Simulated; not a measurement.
# Straining Bi2Se3 (R-3m): density functionals against G0W0, part 3 of 4

Does the cheap functional get the change of gap under strain right for Bi2Se3 (R-3m)?

A semilocal functional, HSE06 and G0W0, plane waves, PAW. Known limits of the many-body steps: not at the basis limit; model gap, bands may invert with spin-orbit coupling; no spin-orbit coupling.

So far. Step 9 (Hydrostatic -1.5 %: HSE06): The gap stands +0.43 eV against PBE. Step 11 (Hydrostatic +0.5 %: PBE): The gap is direct, at Γ.

### Step 12. Hydrostatic +0.5 %: G0W0

This step: G0W0 on PBE, plane waves, PAW; PAW set soft_1.

Input file input.yaml:

```yaml
crystal:
  lattice:
    - [2.1061616792, 1.2159930125, 10.0261102127]
    - [-2.1061616792, 1.2159930125, 10.0261102127]
    - [0.0, -2.4319860249, 10.0261102127]
  atoms:
    - { symbol: Bi, position: [0.3976310388, 0.3976310388, 0.3976310388] }
    - { symbol: Bi, position: [0.6023689612, 0.6023689612, 0.6023689612] }
    - { symbol: Se, position: [0.0, 0.0, 0.0] }
    - { symbol: Se, position: [0.2173589849, 0.2173589849, 0.2173589849] }
    - { symbol: Se, position: [0.7826410151, 0.7826410151, 0.7826410151] }
kpoints:
  mp_grid: { grid: [4, 4, 4] }
hamiltonian:
  xc: pbe
  pseudopotentials: { kind: paw, paw: { folder: soft_1 } }
scf:
  occupations: { method: fixed }
gw:
  n_empty_bands: 570
  ecut_chi: 140
  qp_bands: [v2, c2]
  qp_kpoints: band_edges
  screening: { model: contour_deformation }
```

On the command line:

```sh
$ dft run input.yaml --threads 3 --pin off --max-ram 92160MiB --backend cuda --events-out ev --progress --plain --runs-dir out --devices 1 --max-vram 13GiB
```

Numbers of over 12 decimals in the logs are rounded to 6 here.

Log:

```text
GPUs: using 1 of 1 available (devices: 1).
[...]
GPU FFT provider: cuFFT
GPU libraries: cuBLAS 13.8.2, cuFFT 12.4.0, cuSOLVER 12.3.4
Crystal: 5 atoms, lattice volume = 154.066 Å³
Basis set: ecut = 420 eV, 2985 PW (Γ)
Bands: 47, of which v1, the nominal top of the filled ones, is band 39 counted from 1 (38 counted from 0)
Symmetry: 12 space group operations
[...]
k-points: 13 of 64
[...]
10    41      9.7353   -10.4198    -3.4914   -13.9220  0.7495     9.7461     9.7461  root
    12    38      6.4208   -16.9244     1.8268   -14.6112  0.7188     5.9123     5.9343  root
    12    39      7.1253   -16.2608     0.9758   -14.8041  0.7300     6.7015     6.6445  root ?
    12    40      8.0925    -9.8787    -3.1217   -12.9238  0.7538     8.0161     8.0159  root
    12    41      9.2869   -10.0613    -3.4341   -13.4836  0.7502     9.2751     9.2751  root
[key lines of the parts left out:]
SCF converged after 10 iterations
Free energy (F): -41207.700816 eV
Fermi energy:    7.393769 eV
```

Elapsed: 73 s, on 1 × NVIDIA H100 80GB HBM3 (shared by 6 runs) with 3 threads of AMD EPYC 7R13 (Zen 3), shared host; peak memory 2.3 GiB.

Numbers from this step:

| Quantity | Value |
| --- | --- |
| bands summed | 609 |
| RPA ε∞ on this mesh (eigenvalues) | 12.44, 19.09, 19.09 |
| plane waves in the screening matrix | 565 |
| G0W0 gap on the mesh | 0.8811 eV |
| k of the valence top | 0, 0, 0 |
| k of the conduction bottom | 0, 0, 0 |
| starting gap on the mesh | 0.4798 eV |
| least direct G0W0 gap on the computed points | 0.8811 eV |

The gap on the mesh goes from 0.48 eV to 0.88 eV, a correction of +0.40 eV. The program marks an edge row as in doubt. Between the two edge states, bare exchange in place of the xc potential would open the gap by 4.17 eV, and correlation takes back 3.77 eV.

### Step 13. Hydrostatic +0.5 %: HSE06

This step: DFT, HSE06, plane waves, PAW; PAW set soft_1.

Changes to input.yaml since step 12:

```diff
@@ -13,4 +13,15 @@
   mp_grid: { grid: [4, 4, 4] }
+  band_path:
+    path:
+      - [0.0, 0.0, 0.0]
+      - [0.5, 0.5, 0.5]
+      - [0.82352702, 0.17647298, 0.5]
+      - [0.5, -0.17647298, 0.17647298]
+      - [0.5, 0.0, 0.0]
+      - [0.33823649, -0.33823649, 0.0]
+      - [0.66176351, 0.0, 0.33823649]
+      - [0.5, 0.0, 0.5]
+    npoints: 1
 hamiltonian:
-  xc: pbe
+  xc: hse06
   pseudopotentials: { kind: paw, paw: { folder: soft_1 } }
@@ -18,7 +29,4 @@
   occupations: { method: fixed }
-gw:
-  n_empty_bands: 570
-  ecut_chi: 140
-  qp_bands: [v2, c2]
-  qp_kpoints: band_edges
-  screening: { model: contour_deformation }
+  n_extra_bands: 5
+output:
+  eigenvalues: true
```

Log:

```text
[...]
GPUs: using 1 of 1 available (devices: 1).
[...]
GPU FFT provider: cuFFT
GPU libraries: cuBLAS 13.8.2, cuFFT 12.4.0, cuSOLVER 12.3.4
Crystal: 5 atoms, lattice volume = 154.066 Å³
Basis set: ecut = 420 eV, 2985 PW (Γ), FFT grids on a1−a3, a2−a3, a3
Bands: 44, of which v1, the nominal top of the filled ones, is band 39 counted from 1 (38 counted from 0)
Symmetry: 12 space group operations
[...]
k-points: 13 of 64
[...]
Fermi energy:    7.036082 eV
[...]
--- Band table (eV; the first three rows and the last of 13) ---
  k-point 0: bands = [... 35 lower, 5.4313, 5.9485, 5.9485, 7.0361, 7.9858, 9.2628, 9.2628, 9.9086, ... 1 higher]
  k-point 1: bands = [... 35 lower, 5.5889, 5.9524, 5.9578, 6.7036, 8.9706, 9.8533, 10.0047, 10.6131, ... 1 higher]
  k-point 2: bands = [... 35 lower, 4.4677, 5.3742, 5.8959, 6.5164, 8.7492, 9.9495, 10.8443, 10.9354, ... 1 higher]
  k-point 12: bands = [... 35 lower, 5.8625, 5.8625, 5.8800, 6.7370, 8.1882, 9.4163, 9.4163, 9.8280, ... 1 higher]
[key lines of the parts left out:]
Free energy (F): -41219.075365 eV
```

Elapsed: 36 s, on 1 × NVIDIA H100 80GB HBM3 (shared by 6 runs) with 3 threads; peak memory 1.8 GiB.

Numbers from this step:

* gap: 0.9497 eV
* valence top at: Γ
* conduction bottom at: Γ
* least direct gap: 0.9497 eV

The gap stands +0.47 eV against PBE.

### Step 14. Uniaxial along z +1.0 %: relaxing the ions

This step: DFT, PBE, plane waves, PAW; PAW set soft_1.

The cell differs from the one that the last finished run ended in (a 10.317 → 10.363 Å, b 10.317 → 10.363 Å, c 10.317 → 10.363 Å, α 23.6 → 23.3°, β 23.6 → 23.3°, γ 23.6 → 23.3°).

Input file input.yaml:

```yaml
crystal:
  lattice:
    - [2.0956832629, 1.209943296, 10.0759913581]
    - [-2.0956832629, 1.209943296, 10.0759913581]
    - [0.0, -2.419886592, 10.0759913581]
  atoms:
    - { symbol: Bi, position: [0.3981130534, 0.3981130534, 0.3981130534] }
    - { symbol: Bi, position: [0.6018869466, 0.6018869466, 0.6018869466] }
    - { symbol: Se, position: [0.0, 0.0, 0.0] }
    - { symbol: Se, position: [0.2163109395, 0.2163109395, 0.2163109395] }
    - { symbol: Se, position: [0.7836890605, 0.7836890605, 0.7836890605] }
kpoints:
  mp_grid: { grid: [6, 6, 6] }
hamiltonian:
  xc: pbe
  pseudopotentials: { kind: paw, paw: { folder: soft_1 } }
scf:
  occupations: { method: fermi_dirac, width: 0.02 }
relax:
  f_tol: 0.01
```

Log:

```text
[...]
GPUs: using 1 of 1 available (devices: 1).
[...]
GPU FFT provider: cuFFT
GPU libraries: cuBLAS 13.8.2, cuFFT 12.4.0, cuSOLVER 12.3.4
Crystal: 5 atoms, lattice volume = 153.296 Å³
Basis set: ecut = 420 eV, 2961 PW (Γ), FFT grids on a1−a3, a2−a3, a3, exchange–correlation on 60×60×144 points (8 copies of the dense FFT grid, shifted against one another)
[...]
max |Σ_I F_I| component: 4.34e-19 eV/Å
--- Relaxed structure (3 steps of the walk, 2 accepted, 0 SCFs on fresh bases) ---
  F+E_penalty+E_count = -41207.69007847 eV   max|allowed force component| = 2.761e-3 eV/Å
  atoms:
    - { symbol: Bi, position: [0.397574, 0.397574, 0.397574] }
    - { symbol: Bi, position: [0.602426, 0.602426, 0.602426] }
    - { symbol: Se, position: [0, 0, 0] }
    - { symbol: Se, position: [0.217344, 0.217344, 0.217344] }
    - { symbol: Se, position: [0.782656, 0.782656, 0.782656] }
[key lines of the parts left out:]
SCF converged after 7 iterations
Free energy (F): -41207.690078 eV
Fermi energy:    7.731736 eV
```

Elapsed: 9.7 s, on 1 × NVIDIA H100 80GB HBM3 (shared by 6 runs) with 3 threads; peak memory 0.99 GiB; 8.6 s of CPU time.

Step by step:

```csv
step,energy less that of the first step (eV),largest force component (eV/Å)
1,0.0000,0.1045
2,0.0037,0.1462
3,-0.0030,0.0028
```

Relaxation step 2 was tried and not accepted.

Forces are held to the 12 operations that the run works with; a distortion that breaks them can't arise in this run.

The atoms that moved most (Å):

```csv
atom,dx,dy,dz,length
Se5,0.000,0.000,-0.031,0.031
Se4,0.000,0.000,0.031,0.031
Bi2,0.000,0.000,0.016,0.016
Bi1,0.000,0.000,-0.016,0.016
```

Final coordinates:

```xyz
5
Lattice="2.0957 1.2099 10.0760 -2.0957 1.2099 10.0760 0.0000 -2.4199 10.0760" Properties=species:S:1:pos:R:3 pbc="T T T"
Bi    0.0000    0.0000   12.0178
Bi    0.0000    0.0000   18.2101
Se    0.0000    0.0000    0.0000
Se    0.0000    0.0000    6.5699
Se    0.0000    0.0000   23.6581
```

### Step 15. Uniaxial along z +1.0 %: PBE

Input file input.yaml:

```yaml
crystal:
  lattice:
    - [2.0956832629, 1.209943296, 10.0759913581]
    - [-2.0956832629, 1.209943296, 10.0759913581]
    - [0.0, -2.419886592, 10.0759913581]
  atoms:
    - { symbol: Bi, position: [0.3975737126, 0.3975737126, 0.3975737126] }
    - { symbol: Bi, position: [0.6024262874, 0.6024262874, 0.6024262874] }
    - { symbol: Se, position: [0.0, 0.0, 0.0] }
    - { symbol: Se, position: [0.2173436264, 0.2173436264, 0.2173436264] }
    - { symbol: Se, position: [0.7826563736, 0.7826563736, 0.7826563736] }
kpoints:
  mp_grid: { grid: [6, 6, 6] }
  band_path:
    path:
      - [0.0, 0.0, 0.0]
      - [0.5, 0.5, 0.5]
      - [0.82352702, 0.17647298, 0.5]
      - [0.5, -0.17647298, 0.17647298]
      - [0.5, 0.0, 0.0]
      - [0.33823649, -0.33823649, 0.0]
      - [0.66176351, 0.0, 0.33823649]
      - [0.5, 0.0, 0.5]
    npoints: 1
hamiltonian:
  xc: pbe
  pseudopotentials: { kind: paw, paw: { folder: soft_1 } }
scf:
  occupations: { method: fermi_dirac, width: 0.02 }
  n_extra_bands: 5
output:
  eigenvalues: true
  forces: true
  stress: true
  write_density: true
  write_potential: true
  elf: true
  volumetric_format: npy
```

Log:

```text
[...]
GPUs: using 1 of 1 available (devices: 1).
[...]
GPU FFT provider: cuFFT
GPU libraries: cuBLAS 13.8.2, cuFFT 12.4.0, cuSOLVER 12.3.4
Crystal: 5 atoms, lattice volume = 153.296 Å³
Basis set: ecut = 420 eV, 2961 PW (Γ), FFT grids on a1−a2, a2, −a2+a3, exchange–correlation on 60×144×60 points (8 copies of the dense FFT grid, shifted against one another)
[...]
k-point 0: bands = [... 35 lower, 6.1004, 6.5889, 6.5889, 7.4756, 7.9877, 9.2474, 9.2474, 9.8205, ... 1 higher]
  k-point 1: bands = [... 35 lower, 6.4851, 6.5754, 6.7192, 7.0444, 8.9732, 9.5347, 9.7446, 9.9140, ... 1 higher]
  k-point 2: bands = [... 35 lower, 5.5773, 6.3754, 6.5610, 7.0708, 8.7931, 9.9078, 10.0922, 10.7268, ... 1 higher]
  k-point 31: bands = [... 35 lower, 6.3295, 6.5110, 6.5110, 7.1784, 8.2082, 9.3861, 9.3861, 9.7638, ... 1 higher]
[key lines of the parts left out:]
SCF converged after 10 iterations
Free energy (F): -41207.690078 eV
Fermi energy:    7.731730 eV
P = ⅓ Tr σ = 0.1436 GPa (1.436 kbar)
```

The job ended after 6.2 s (1 × NVIDIA H100 80GB HBM3 (shared by 6 runs) with 3 threads; peak memory 1 GiB).

Numbers from this step:

```yaml
pressure: 0.1436 GPa
gap: 0.5121 eV
valence_top_at: Γ
conduction_bottom_at: Γ
least_direct_gap: 0.5121 eV
```

The gap is direct, at Γ.

### Step 16. Uniaxial along z +1.0 %: G0W0

This step: G0W0 on PBE, plane waves, PAW; PAW set soft_1.

input.yaml, the sections that differ from step 15:

```yaml
kpoints:
  mp_grid: { grid: [4, 4, 4] }
scf:
  occupations: { method: fixed }
gw:
  n_empty_bands: 570
  ecut_chi: 140
  qp_bands: [v2, c2]
  qp_kpoints: band_edges
  screening: { model: contour_deformation }
# crystal, hamiltonian: as in step 15
# output: removed
```

Log:

```text
GPUs: using 1 of 1 available (devices: 1).
[...]
GPU FFT provider: cuFFT
GPU libraries: cuBLAS 13.8.2, cuFFT 12.4.0, cuSOLVER 12.3.4
Crystal: 5 atoms, lattice volume = 153.296 Å³
Basis set: ecut = 420 eV, 2961 PW (Γ)
Bands: 47, of which v1, the nominal top of the filled ones, is band 39 counted from 1 (38 counted from 0)
Symmetry: 12 space group operations
[...]
k-points: 13 of 64
[...]
10    41      9.8256   -10.4393    -3.4990   -13.9511  0.7501     9.8384     9.8384  root
    12    38      6.5117   -16.9584     1.7934   -14.6464  0.7208     5.9993     5.9930  root ?
    12    39      7.1772   -16.3179     1.0207   -14.8551  0.7309     6.7521     6.7352  root ?
    12    40      8.2104    -9.8594    -3.1572   -12.9460  0.7563     8.1399     8.1398  root
    12    41      9.3858   -10.0755    -3.4461   -13.5126  0.7520     9.3768     9.3768  root
[key lines of the parts left out:]
SCF converged after 10 iterations
Free energy (F): -41207.702427 eV
Fermi energy:    7.475003 eV
```

Elapsed: 1.8 min, on 1 × NVIDIA H100 80GB HBM3 (shared by 6 runs) with 3 threads; peak memory 2.3 GiB; 2.9 min of CPU time.

Numbers from this step:

* bands summed: 609
* RPA ε∞ on this mesh (eigenvalues): 12.10, 18.92, 18.92
* plane waves in the screening matrix: 565
* G0W0 gap on the mesh: 0.8664 eV
* k of the valence top: 0, 0, 0
* k of the conduction bottom: 0, 0, 0
* starting gap on the mesh: 0.5143 eV
* least direct G0W0 gap on the computed points: 0.8664 eV

The gap on the mesh goes from 0.51 eV to 0.87 eV, a correction of +0.35 eV. Between the two edge states, bare exchange in place of the xc potential would open the gap by 4.16 eV, and correlation takes back 3.81 eV.

### Step 17. Uniaxial along z +1.0 %: HSE06

This step: DFT, HSE06, plane waves, PAW; PAW set soft_1.

Changes to input.yaml since step 16:

```diff
@@ -13,4 +13,15 @@
   mp_grid: { grid: [4, 4, 4] }
+  band_path:
+    path:
+      - [0.0, 0.0, 0.0]
+      - [0.5, 0.5, 0.5]
+      - [0.82352702, 0.17647298, 0.5]
+      - [0.5, -0.17647298, 0.17647298]
+      - [0.5, 0.0, 0.0]
+      - [0.33823649, -0.33823649, 0.0]
+      - [0.66176351, 0.0, 0.33823649]
+      - [0.5, 0.0, 0.5]
+    npoints: 1
 hamiltonian:
-  xc: pbe
+  xc: hse06
   pseudopotentials: { kind: paw, paw: { folder: soft_1 } }
@@ -18,7 +29,4 @@
   occupations: { method: fixed }
-gw:
-  n_empty_bands: 570
-  ecut_chi: 140
-  qp_bands: [v2, c2]
-  qp_kpoints: band_edges
-  screening: { model: contour_deformation }
+  n_extra_bands: 5
+output:
+  eigenvalues: true
```

Log:

```text
[...]
GPUs: using 1 of 1 available (devices: 1).
[...]
GPU FFT provider: cuFFT
GPU libraries: cuBLAS 13.8.2, cuFFT 12.4.0, cuSOLVER 12.3.4
Crystal: 5 atoms, lattice volume = 153.296 Å³
Basis set: ecut = 420 eV, 2961 PW (Γ), FFT grids on a1−a3, a2−a3, a3
Bands: 44, of which v1, the nominal top of the filled ones, is band 39 counted from 1 (38 counted from 0)
Symmetry: 12 space group operations
[...]
k-points: 13 of 64
[...]
Fermi energy:    7.125896 eV
[...]
--- Band table (eV; the first three rows and the last of 13) ---
  k-point 0: bands = [... 35 lower, 5.5233, 6.0373, 6.0373, 7.1259, 8.1076, 9.3694, 9.3694, 10.0242, ... 1 higher]
  k-point 1: bands = [... 35 lower, 5.6616, 5.9843, 6.0333, 6.7721, 9.0490, 9.9461, 10.0883, 10.7304, ... 1 higher]
  k-point 2: bands = [... 35 lower, 4.5121, 5.4030, 5.9601, 6.5776, 8.8298, 10.0187, 10.8626, 11.0117, ... 1 higher]
  k-point 12: bands = [... 35 lower, 5.9539, 5.9539, 5.9897, 6.7893, 8.3128, 9.5174, 9.5174, 9.9485, ... 1 higher]
[key lines of the parts left out:]
Free energy (F): -41219.086038 eV
```

Run time: 45 s. Hardware: 1 × NVIDIA H100 80GB HBM3 (shared by 6 runs) with 3 threads; peak memory 1.8 GiB.

Numbers from this step:

* gap: 0.9817 eV
* valence top at: Γ
* conduction bottom at: Γ
* least direct gap: 0.9817 eV

The gap stands +0.47 eV against PBE.

### Step 18. Biaxial in xy -4.0 %: relaxing the ions

This step: DFT, PBE, plane waves, PAW; PAW set soft_1.

The cell differs from the one that the last finished run ended in (a 10.363 → 10.243 Å, b 10.363 → 10.243 Å, c 10.363 → 10.243 Å, α 23.3 → 22.7°, β 23.3 → 22.7°, γ 23.3 → 22.7°).

Input file input.yaml:

```yaml
crystal:
  lattice:
    - [2.0118559324, 1.1615455641, 9.9762290674]
    - [-2.0118559324, 1.1615455641, 9.9762290674]
    - [0.0, -2.3230911283, 9.9762290674]
  atoms:
    - { symbol: Bi, position: [0.3981130534, 0.3981130534, 0.3981130534] }
    - { symbol: Bi, position: [0.6018869466, 0.6018869466, 0.6018869466] }
    - { symbol: Se, position: [0.0, 0.0, 0.0] }
    - { symbol: Se, position: [0.2163109395, 0.2163109395, 0.2163109395] }
    - { symbol: Se, position: [0.7836890605, 0.7836890605, 0.7836890605] }
kpoints:
  mp_grid: { grid: [6, 6, 6] }
hamiltonian:
  xc: pbe
  pseudopotentials: { kind: paw, paw: { folder: soft_1 } }
scf:
  occupations: { method: fermi_dirac, width: 0.02 }
relax:
  f_tol: 0.01
output:
  write_density: true
  write_potential: true
  elf: true
  volumetric_format: npy
```

Log:

```text
[...]
GPUs: using 1 of 1 available (devices: 1).
[...]
GPU FFT provider: cuFFT
GPU libraries: cuBLAS 13.8.2, cuFFT 12.4.0, cuSOLVER 12.3.4
Crystal: 5 atoms, lattice volume = 139.878 Å³
Basis set: ecut = 420 eV, 2751 PW (Γ), FFT grids on a1−a2, a2, −a2+a3, exchange–correlation on 54×144×54 points (8 copies of the dense FFT grid, shifted against one another)
[...]
--- Relaxed structure (5 steps of the walk, 5 accepted, 0 SCFs on fresh bases) ---
  F+E_penalty+E_count = -41207.52178716 eV   max|allowed force component| = 8.545e-3 eV/Å
  atoms:
    - { symbol: Bi, position: [0.399614, 0.399614, 0.399614] }
    - { symbol: Bi, position: [0.600386, 0.600386, 0.600386] }
    - { symbol: Se, position: [-4.1732565623920047e-19, -4.1732565623920153e-19, -4.173256562389119e-19] }
    - { symbol: Se, position: [0.212344, 0.212344, 0.212344] }
    - { symbol: Se, position: [0.787656, 0.787656, 0.787656] }
[key lines of the parts left out:]
SCF converged after 2 iterations
Free energy (F): -41207.521787 eV
Fermi energy:    9.434428 eV
```

It took 24 s on 1 × NVIDIA H100 80GB HBM3 (shared by 6 runs) with 3 threads; peak memory 1.1 GiB.

Relaxation path:

```csv
step,energy less that of the first step (eV),largest force component (eV/Å)
1,0.0000,0.6112
2,-0.0187,0.5381
3,-0.0588,0.0553
4,-0.0602,0.0085
5,-0.0602,0.0085
```

The run keeps the 12 symmetry operations that it works with, so distortions that break them were not tested.

The atoms that moved most (Å):

```csv
atom,dx,dy,dz,length
Se4,0.000,0.000,-0.119,0.119
Se5,0.000,0.000,0.119,0.119
Bi2,0.000,0.000,-0.045,0.045
Bi1,0.000,0.000,0.045,0.045
```

### Step 19. Biaxial in xy -4.0 %: PBE

Input file input.yaml:

```yaml
crystal:
  lattice:
    - [2.0118559324, 1.1615455641, 9.9762290674]
    - [-2.0118559324, 1.1615455641, 9.9762290674]
    - [0.0, -2.3230911283, 9.9762290674]
  atoms:
    - { symbol: Bi, position: [0.3996143921, 0.3996143921, 0.3996143921] }
    - { symbol: Bi, position: [0.6003856079, 0.6003856079, 0.6003856079] }
    - { symbol: Se, position: [0.0, 0.0, 0.0] }
    - { symbol: Se, position: [0.2123439039, 0.2123439039, 0.2123439039] }
    - { symbol: Se, position: [0.7876560961, 0.7876560961, 0.7876560961] }
kpoints:
  mp_grid: { grid: [6, 6, 6] }
  band_path:
    path:
      - [0.0, 0.0, 0.0]
      - [0.5, 0.5, 0.5]
      - [0.82352702, 0.17647298, 0.5]
      - [0.5, -0.17647298, 0.17647298]
      - [0.5, 0.0, 0.0]
      - [0.33823649, -0.33823649, 0.0]
      - [0.66176351, 0.0, 0.33823649]
      - [0.5, 0.0, 0.5]
    npoints: 1
hamiltonian:
  xc: pbe
  pseudopotentials: { kind: paw, paw: { folder: soft_1 } }
scf:
  occupations: { method: fermi_dirac, width: 0.02 }
  n_extra_bands: 5
output:
  eigenvalues: true
  forces: true
  stress: true
```

Log:

```text
[...]
GPUs: using 1 of 1 available (devices: 1).
[...]
GPU FFT provider: cuFFT
GPU libraries: cuBLAS 13.8.2, cuFFT 12.4.0, cuSOLVER 12.3.4
Crystal: 5 atoms, lattice volume = 139.878 Å³
Basis set: ecut = 420 eV, 2751 PW (Γ), FFT grids on a1−a3, a2−a3, a3, exchange–correlation on 54×54×144 points (8 copies of the dense FFT grid, shifted against one another)
[...]
k-point 0: bands = [... 35 lower, 7.4928, 8.0539, 8.0539, 9.2071, 9.6618, 10.7724, 10.7724, 11.4974, ... 1 higher]
  k-point 1: bands = [... 35 lower, 7.7130, 7.9260, 8.0621, 8.4009, 10.6094, 11.0005, 11.3107, 11.6378, ... 1 higher]
  k-point 2: bands = [... 35 lower, 6.6758, 7.4142, 7.9027, 8.4320, 10.1081, 11.1862, 11.3210, 12.2483, ... 1 higher]
  k-point 31: bands = [... 35 lower, 7.8262, 7.9130, 7.9130, 8.5372, 10.0548, 10.9889, 10.9889, 11.4559, ... 1 higher]
[key lines of the parts left out:]
SCF converged after 10 iterations
Free energy (F): -41207.521787 eV
Fermi energy:    9.434452 eV
P = ⅓ Tr σ = 3.5953 GPa (35.953 kbar)
```

The job ended after 8.7 s (1 × NVIDIA H100 80GB HBM3 (shared by 6 runs) with 3 threads; peak memory 0.94 GiB; 5.6 s of CPU time).

Numbers from this step:

| Property | Result |
| --- | --- |
| pressure | 3.595 GPa |
| gap | 0.4547 eV |
| valence top at | Γ |
| conduction bottom at | Γ |
| least direct gap | 0.4547 eV |

The gap is direct, at Γ.

[end of part 3 of 4]

[Paths, hosts, dates, memory and timing lines, banners, echoed tables and standing remarks are left out of the program output.]

[Logs are printed without paths, hosts, clocks, repeated set-up lines and the standing remarks that a program may print on its own settings, such as how far it seeks lower states.]

[Runs of the session that timed out or met a known fault of the program may be left out.]

[Cells called generated may have been cut or substituted from an entry of the Crystallography Open Database or the Materials Project.]

[Hosts, paths, dates, database ids (printed as entryN), source tags and the programs' standing remarks are cut or masked in the printed files.]
